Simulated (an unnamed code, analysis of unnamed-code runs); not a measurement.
# MgO (Fm-3m):N_O (−1), local modes and isotope shifts

Aim: the vibrational modes that N_O brings to MgO (Fm-3m) at charge −1. Model: a cell of 54 host atoms with 1 O taken out and 1 N put in, relaxed beforehand.

Calculated with the unnamed code; plane-wave PAW DFT, PBEsol; finite-displacement force constants among the atoms nearest to a defect, the others at rest; PAW set soft_1.

## Step 1: Starting point

The cell holds 54 atoms: 27 Mg, 26 O and 1 N. Cell: a = 8.941 Å, b = 8.941 Å, c = 8.941 Å, α = 60.0°, β = 60.0°, γ = 60.0°. It derives from MgO (space group Fm-3m). Nearest the centre at fractional (0.500, 0.500, 0.500): N28 at 0.00 Å, Mg47 at 2.05 Å, Mg29 at 2.05 Å, Mg45 at 2.05 Å, Mg35 at 2.06 Å, Mg51 at 2.06 Å, Mg33 at 2.06 Å, O24 at 3.01 Å. The cell carries charge −1.

The cell's shortest repeat is 8.9 Å.

## Step 2: Vibrational modes, charge −1

Displacing only the atoms next to the defect is far cheaper than the whole cell and serves for modes that stay there; each atom costs up to six self-consistent solves.

The 17 atoms nearest to the defect's light atom are displaced in turn, the others stay at rest.

The choice cuts a shell of neighbours at 3.02 Å, so modes on the outermost atoms depend on the cut, which can also split degenerate modes.

File phon.qm1/input.yaml:

```yaml
crystal:
  lattice:
    - [0.0, 6.32229854, 6.32229854]
    - [6.32229854, 0.0, 6.32229854]
    - [6.32229854, 6.32229854, 0.0]
  atoms:
    - { symbol: Mg, position: [-3.260216e-05, 0.00051781913, -0.00046502013] }
    - { symbol: O, position: [0.16669349826, 0.16724450019, 0.16626196489] }
    - { symbol: Mg, position: [-3.113424e-05, 0.00052096015, 0.33327167479] }
    - { symbol: O, position: [0.16669410158, 0.16724451221, 0.49935891438] }
    - { symbol: Mg, position: [-3.331471e-05, 0.00051835208, 0.66579980719] }
    - { symbol: O, position: [0.1665964381, 0.16714533028, 0.83290686413] }
    - { symbol: Mg, position: [-2.994613e-05, 0.33425489221, -0.00046477556] }
    - { symbol: O, position: [0.16669438961, 0.50033932813, 0.16626273416] }
    - { symbol: Mg, position: [-0.00111414607, 0.33421224505, 0.3332321357] }
    - { symbol: O, position: [0.16235147721, 0.50051760198, 0.49953590055] }
    - { symbol: Mg, position: [-3.066239e-05, 0.33425332792, 0.66579795727] }
    - { symbol: O, position: [0.16235467269, 0.50051755671, 0.83714975409] }
    - { symbol: Mg, position: [-3.104037e-05, 0.66678061531, -0.00046532047] }
    - { symbol: O, position: [0.16659573778, 0.83389171303, 0.16616193704] }
    - { symbol: Mg, position: [-3.4333e-05, 0.66678260258, 0.33327390897] }
    - { symbol: O, position: [0.16235333715, 0.8381329807, 0.49953523517] }
    - { symbol: Mg, position: [0.00104977298, 0.66682404214, 0.66583945502] }
    - { symbol: O, position: [0.16659258183, 0.83389247308, 0.83290695091] }
    - { symbol: Mg, position: [0.33370554759, 0.00051928604, -0.00046532226] }
    - { symbol: O, position: [0.49979017006, 0.16724298364, 0.16626199216] }
    - { symbol: Mg, position: [0.33366205403, -0.00056351605, 0.33323019353] }
    - { symbol: O, position: [0.49996626961, 0.16290254101, 0.49953625311] }
    - { symbol: Mg, position: [0.33370595461, 0.0005176448, 0.66579823199] }
    - { symbol: O, position: [0.49996711499, 0.16290401229, 0.83715118431] }
    - { symbol: Mg, position: [0.33366239344, 0.33421185145, -0.00154456887] }
    - { symbol: O, position: [0.49996765867, 0.50051636618, 0.16192121713] }
    - { symbol: Mg, position: [0.333660382, 0.33421217758, 0.33323001811] }
    - { symbol: "N", position: [0.4999663279, 0.50051759103, 0.49953631433] }
    - { symbol: Mg, position: [0.33744826474, 0.33799592976, 0.66205619805] }
    - { symbol: O, position: [0.49996854901, 0.500521434, 0.83714974924] }
    - { symbol: Mg, position: [0.3337052659, 0.66678169713, -0.00046455432] }
    - { symbol: O, position: [0.49996686851, 0.83813147795, 0.16192126033] }
    - { symbol: Mg, position: [0.33744680833, 0.66303973802, 0.33701606837] }
    - { symbol: O, position: [0.49997031313, 0.83813198678, 0.49953541967] }
    - { symbol: Mg, position: [0.33744785997, 0.66303790364, 0.66205709584] }
    - { symbol: O, position: [0.50014612817, 0.83379268714, 0.83280890759] }
    - { symbol: Mg, position: [0.6662310266, 0.00051637657, -0.00046490732] }
    - { symbol: O, position: [0.83334091891, 0.1671457021, 0.16616301093] }
    - { symbol: Mg, position: [0.66622994568, 0.00052087338, 0.33327151225] }
    - { symbol: O, position: [0.83758152052, 0.16290488301, 0.4995362174] }
    - { symbol: Mg, position: [0.66627355164, 0.00160095182, 0.6658394937] }
    - { symbol: O, position: [0.83333984309, 0.1671457109, 0.83290942162] }
    - { symbol: Mg, position: [0.66623178384, 0.33425717824, -0.00046617722] }
    - { symbol: O, position: [0.83758253977, 0.50051688419, 0.16192185296] }
    - { symbol: Mg, position: [0.66248775431, 0.3379998534, 0.33701459186] }
    - { symbol: O, position: [0.83758121945, 0.50051845834, 0.49953699859] }
    - { symbol: Mg, position: [0.66248708637, 0.33799834034, 0.66205718383] }
    - { symbol: O, position: [0.83324306824, 0.50069550206, 0.83280811072] }
    - { symbol: Mg, position: [0.66627440501, 0.66682225646, 0.00061634786] }
    - { symbol: O, position: [0.83333935217, 0.83389089739, 0.16616358377] }
    - { symbol: Mg, position: [0.66248733268, 0.66303887682, 0.33701649039] }
    - { symbol: O, position: [0.83324296434, 0.83379308322, 0.4997115707] }
    - { symbol: Mg, position: [0.66627621551, 0.66682563343, 0.66584043032] }
    - { symbol: O, position: [0.83324047856, 0.83379205542, 0.83280987796] }
  host:
    repeats: [3, 3, 3]
    atoms:
      - { symbol: Mg, position: [0.0, 0.0, 0.0] }
      - { symbol: O, position: [0.5, 0.5, 0.5] }
total_charge: -1
basis:
  ecutwfc: 420
  xc_grid: 2
hamiltonian:
  xc: pbesol
  pseudopotentials: { kind: paw, paw: { folder: soft_1 }, xc_functional: pbe }
kpoints:
  mp_grid: { grid: [1, 1, 1] }
scf:
  occupations: { method: fermi_dirac, width: 0.01 }
  max_iter: 60
output: {}
checkpoint:
  read: "../qm1.relax_smeared.run"
  write: "../phon.qm1.run"
  compress: false
  write_wavefunctions: false
  write_every: 100000
phonons:
  supercell: [1, 1, 1]
  displaced_sites: [9, 11, 15, 21, 23, 25, 27, 28, 31, 32, 34, 39, 43, 44, 45, 46, 50]
```

The run is started by

```
dft run input.yaml --threads 4 --pin off --max-ram 11304MiB --backend cpu --events-out ev --progress --plain --runs-dir out
```

Numbers of over 12 decimals in the logs are rounded to 6 here.

The log of the run:

```text
[... repeated set-up lines and file paths are left out, and long positions are rounded to six places ...]
Warning: the atoms were moved onto the symmetric positions of the space group found under crystal.symmetry.tolerance 1.0e-5 (fractional; [...]
Warning: checkpoint.read: the run can stay near the saved state's solution: 44 site(s) moved relative to the saved geometry (max |Δs| = 3.135e-6 fractional); [...]
Engine: dft, aarch64-unknown-linux-gnu
Pseudopotentials: kind: paw
Pseudopotential: Mg, paw, valence charge 10, recommended cutoff 420 eV (normal), soft_1/Mg.paw
Pseudopotential: O, paw, valence charge 6, recommended cutoff 420 eV (normal), soft_1/O.paw
Pseudopotential: N, paw, valence charge 5, recommended cutoff 420 eV (normal), soft_1/N.paw
Functional definition: PBEsol
  exchange = pbesol_x
  correlation = pbesol_c
Crystal: 54 atoms, lattice volume = 505.423 Å³
Basis set: ecut = 420 eV, 9841 PW (Γ), exchange–correlation on 120×120×120 points (8 copies of the dense FFT grid, shifted against one another)
Bands: 270, of which v1, the nominal top of the filled ones, is band 216 counted from 1 (215 counted from 0)
Symmetry: 1 space group operations
k-points: 1
Non-local potential: Mg, projectors of the file, l = 0: 3, l = 1: 2, l = 2: 1
Non-local potential: O, projectors of the file, l = 0: 2, l = 1: 2, l = 2: 1
Non-local potential: N, projectors of the file, l = 0: 2, l = 1: 2, l = 2: 1
PAW form: soft (Blöchl's): semilocal exchange-correlation on the pseudo side does not see the compensation charge
PAW frozen core: Mg, regenerated for the run's functional, and the local potential with it (the file was generated under x = pbe(κ = 0.804, μ = 0.219515), c = pbe(β = 0.066725))
PAW frozen core: O, regenerated for the run's functional, and the local potential with it (the file was generated under x = pbe(κ = 0.804, μ = 0.219515), c = pbe(β = 0.066725))
PAW frozen core: N, regenerated for the run's functional, and the local potential with it (the file was generated under x = pbe(κ = 0.804, μ = 0.219515), c = pbe(β = 0.066725))
PAW one-centre angular grid: Mg, 110 points (default); XC on 64 Gauss nodes
PAW one-centre angular grid: O, 110 points (default); XC on 64 Gauss nodes
PAW one-centre angular grid: N, 110 points (default); XC on 64 Gauss nodes
Initial density: read from a saved state, or passed on in memory by an earlier SCF of this step, an earlier step, the calling program or the single point that the run made first, carried with its atoms to this geometry
Initial wavefunctions: pseudopotential atomic-orbital guess
Functional: x = pbesol(κ = 0.804, μ = 0.123457), c = pbesol(β = 0.046)
iter 1 solved again at ethr=9.65e-8 eV; its pass at ethr=3.10e-3 eV (dr2=4.17e-4 eV) is discarded
SCF iter   1: F=—  HF=-66651.080427 eV  |F-HF|=—  |Δ(HF+E_count)|=         —  Δρ=5.03e-6  dr2=6.49e-8  ethr=9.65e-8  ⟨swp⟩=3.0  Hψ=1869  notcnv=0
eigensolver tolerance schedule: the retry pair's looser diagonalisation over-reported the residual by 6422.34 of it (diagonalisation noise at 0.25 of the residual, at the tolerance the schedule requests for it); [...]
preconditioner: auto → Resta (q_TF=auto, 2.658 Å⁻¹)  ε∞=3.4  [insulator: Δε(μ)=3.252 eV  Ē_g=15.616 eV  σ=0.010 eV  W_gap=1.00  n_scr=168 (ndim 8)  ℏωp=24.3 eV  f_vac=0.000  D(μ)=0.00/eV (n_scr^D=0)  ε∞_Penn≈3.4]
SCF iter   2: F=—  HF=-66651.079277 eV  |F-HF|=—  |Δ(HF+E_count)|=   1.15e-3  Δρ=2.75e-6  dr2=2.24e-8  ethr=1.50e-11  ⟨swp⟩=4.0  Hψ=787  notcnv=0
SCF iter   3: F=—  HF=-66651.079277 eV  |F-HF|=—  |Δ(HF+E_count)|=   1.57e-9  Δρ=1.35e-6  dr2=6.09e-9  ethr=5.19e-12  ⟨swp⟩=3.0  Hψ=468  notcnv=0
SCF iter   4: F=—  HF=-66651.079277 eV  |F-HF|=—  |Δ(HF+E_count)|=   1.75e-9  Δρ=4.91e-7  dr2=5.82e-10  ethr=1.41e-12  ⟨swp⟩=2.0  Hψ=396  notcnv=0
SCF iter   5: F=—  HF=-66651.079277 eV  |F-HF|=—  |Δ(HF+E_count)|=  1.89e-10  Δρ=2.23e-7  dr2=1.22e-10  ethr=1.00e-12  ⟨swp⟩=1.0  Hψ=270  notcnv=0
[...]
SCF 11 converged in 6 iterations: F = -66651.079243 eV  dr2 = 4.26e-12
[...]
SCF 12 converged in 8 iterations: F = -66651.079241 eV  dr2 = 1.03e-12
[...]
SCF 13 converged in 6 iterations: F = -66651.079241 eV  dr2 = 4.62e-12
[...]
SCF 14 converged in 8 iterations: F = -66651.079241 eV  dr2 = 1.73e-12
[...]
SCF 99 converged in 6 iterations: F = -66651.079243 eV  dr2 = 5.31e-12
[...]
SCF 100 converged in 8 iterations: F = -66651.079241 eV  dr2 = 2.02e-12
[...]
SCF 101 converged in 6 iterations: F = -66651.079241 eV  dr2 = 4.67e-12
[...]
SCF 102 converged in 8 iterations: F = -66651.079241 eV  dr2 = 1.72e-12
[...]
SCF 103 converged in 6 iterations: F = -66651.079241 eV  dr2 = 4.62e-12
SCF converged after 6 iterations
Free energy (F): -66651.079277 eV
Harris-Foulkes:  -66651.079277 eV  (|F-HF|=2.91e-11)
Internal energy: -66651.079277 eV  (E = F + TS)
E sigma→0 (E₀):  -66651.079277 eV
Fermi energy:    11.010379 eV
--- Per-component energies (eV) ---
  E_band       = -7898.977844
  E_kinetic    = 6538.044377
  E_local      = -45611.145578  (includes V_loc(G=0)·N_el)
  E_nonlocal   = 6672.731455
  E_hartree    = 15106.619312
  E_xc         = -2680.654918
  E_vxc        = -3452.623749  (∫ρ·V_xc dr)
  E_paw        = -12018.606270  (= ΣΔE_a)
  E_vpaw       = -2259.242310  (= ΣTr[D̂ρ^β])
  E_aug_tail   = 0.019779  (compensation charges beyond the density's cutoff)
  E_ewald      = -34660.622301
  E_core_change = 2.534867  (= ΣΔE_core)
  E_smearing   = -0.000000  (= −TS)
  E_closure    = 0.000000  (closes the sum)
  E_deformation_potential = -18.263699  (in the stress; not in F)
  Σ components = -66651.079277   (vs F -66651.079277, Δ=0.00e0)
--- Forces (eV/Å), atoms counted from 1 ---
  atom   1  Mg    -0.00000004    -0.00000007    -0.00000006
  atom   2  O     -0.00002710    -0.00002702    -0.00002701
  [... 19 atoms left out ...]
  atom  22  O     -0.00004869     0.00000003    -0.00004882
  [... 1 atom left out ...]
  atom  24  O      0.00000003     0.00004883    -0.00004878
  [... 3 atoms left out ...]
  atom  28  N      0.00000004    -0.00000010    -0.00000006
  atom  29  Mg     0.00000005    -0.00000029    -0.00007888
  [... 3 atoms left out ...]
  atom  33  Mg    -0.00000011    -0.00007886    -0.00000004
  [... 1 atom left out ...]
  atom  35  Mg     0.00007889    -0.00000037     0.00000031
  [... 4 atoms left out ...]
  atom  40  O     -0.00004885     0.00004874    -0.00000001
  [... 4 atoms left out ...]
  atom  45  Mg    -0.00007906     0.00000012    -0.00000007
  [... 1 atom left out ...]
  atom  47  Mg     0.00000030     0.00007897    -0.00000007
  [... 3 atoms left out ...]
  atom  51  Mg    -0.00000019    -0.00000006     0.00007871
  [... 3 atoms left out ...]
  max |Σ_I F_I| component: 6.96e-7 eV/Å
--- Band table (eV) ---
  k-point 0: bands = ["-64.1469", "-64.1127", "-64.1125", "-64.1098", [... 262 left out ...] "20.2314", "20.2314", "20.2351", "20.2351"]
--- Phonons: 102 displaced members + reference (amplitude 0.0025 Å, Σ member SCF iterations 702) ---
  symmetry images taken by strict's conditions (phonons.symmetry_images: auto; settled by no image being taken that strict refuses)
  force constants formed among 17 of 54 sites (O 9, O 11, O 15, O 21, O 23, O 25, N 27, Mg 28, O 31, Mg 32, Mg 34, O 39, O 43, Mg 44, O 45, Mg 46, Mg 50); the other 37 at rest. The modes move the named sites alone.
  the frequencies, the zero-point energy and the sums are of the block with the acoustic sum rule laid on its rows. Row sums over every site: 2.7e-4 eV/Å² at the most
  transpose residual: 5.3e-5 eV/Å²
  largest component of a force at the reference: 7.9e-5 eV/Å on a named site, 1.0e-4 eV/Å on a site at rest
  frequencies among the named sites at Γ of the cell (cm⁻¹): 244.88 247.01 255.33 267.55 269.76 270.96 319.03 319.91 320.98 336.40 338.03 357.93 358.55 360.58 365.00 365.15 365.69 366.48 371.51 376.16 378.30 384.44 385.05 393.93 396.68 404.97 412.54 416.17 [...]
  unstable modes among the named sites: 0
  frequencies as built, with no sum rule (cm⁻¹): 244.88 247.01 255.33 267.55 269.75 270.96 319.03 319.91 320.97 336.40 338.03 357.93 358.55 360.58 364.99 365.15 365.69 366.48 371.51 376.16 378.30 384.44 385.05 393.93 396.68 404.97 412.54 416.17 416.30 422.79 [...]
  zero-point energy: 1.296515 eV/cell   skipped modes (ω ≤ 0): 0
  not written: the harmonic force-constant file, the file of eigenvectors (these modes' are written with the force constants), the density of states and the dispersion, which are of every site
```

Wall time 4 min (4 threads of Arm Neoverse V2, shared host); peak memory 0.78 GiB.

The column dr2 measures how far the density is from self-consistency, as an energy; F and HF (Harris–Foulkes) agree once it is small.

Frequencies (cm⁻¹): 245, 247, 255, 268, 270, 271, 319, 320, 321, 336, 338, 358, 359, 361, 365, 365, 366, 366, 372, 376, 378, 384, 385, 394, 397, 405, 413, 416, 416, 423, 428, 430, 437, 441, 442, 451, 458, 462, 467, 477, 479, 482, 485, 489, 491, 495, 515, 579, 638, 640, 641.

The highest modes, neighbours within 0.3 cm⁻¹ together, with the atoms that hold the largest share of the mass-weighted motion:

```
mode (cm⁻¹)  modes   mostly on  share
        641      1         N28   0.78
        640      1         N28   0.79
        638      1         N28   0.76
        579      1   8 O atoms   0.61
        515      1  10 O atoms   0.99
        495      1   4 O atoms   0.88
        491      1   9 O atoms   0.91
        489      1   7 O atoms   0.92
        485      1  10 O atoms   0.92
        482      1   8 O atoms   0.81
        479      1   8 O atoms   0.81
        477      1   9 O atoms   0.81
```

Displacements in the mode at 641 cm⁻¹, the longest set to 1:

```
atom      x      y      z
 N28  -0.55   0.59   0.59
 O10  -0.04  -0.10  -0.10
 O46  -0.05  -0.09  -0.09
 O12   0.10   0.04  -0.09
 O16   0.10  -0.09   0.04
 O40   0.10  -0.09   0.04
 O44   0.10   0.04  -0.09
Mg29   0.03  -0.03  -0.10
```

The same force constants with one atom's mass changed (harmonic; one of equivalent atoms and modes; a selection: the three modes with most weight on each atom were tried, and rows pass where the shift fits the atom's share).

```
atom  mass (u)  new mass (u)  mode (cm⁻¹)  with the new mass (cm⁻¹)  old over new
Mg45    24.305        25.983          338                       335         1.010
Mg29    24.305        25.983          336                       333         1.010
Mg29    24.305        25.983          321                       318         1.009
 N28    14.007        15.000          641                       624         1.027
 N28    14.007        15.000          640                       623         1.027
 N28    14.007        15.000          638                       622         1.026
```

## Step 3: Results

| Property | Result |
| --- | --- |
| atoms displaced | 17 |
| highest modes | 641, 640, 638, 579 cm⁻¹ |
| highest mode lies on | N28, share 0.78 |

What this shows: The highest mode among the displaced atoms lies at 641 cm⁻¹, with a share of 0.78 on N28. No mode lies more than 3 % above the host's highest zone-centre mode (692 cm⁻¹, from a linear-response run of the host's unit cell, which may be at another functional or a lower cutoff, so it is good to some per cent); those near or below it would mix with host modes that the held atoms shut out, so they aren't local modes for certain. In the relaxed cell the nearest neighbours of N28 are Mg45 at 2.05 Å, Mg29 at 2.05 Å and Mg33 at 2.05 Å. Limits: harmonic modes at zero temperature, the far atoms held, one cell of 54 atoms sampled at the zone centre, and PBEsol's own bond lengths, which move frequencies by a few per cent.

[Logs are printed without paths, hosts, clocks, repeated set-up lines and the standing remarks that a program may print on its own settings, such as how far it seeks lower states.]

[Hosts, paths, dates, database ids (printed as entryN), source tags and the programs' standing remarks are cut or masked in the printed files.]

[For some hosts the program warned that the k-mesh of the response run may be too coarse for force constants and the static dielectric constant; such warnings are not shown here.]
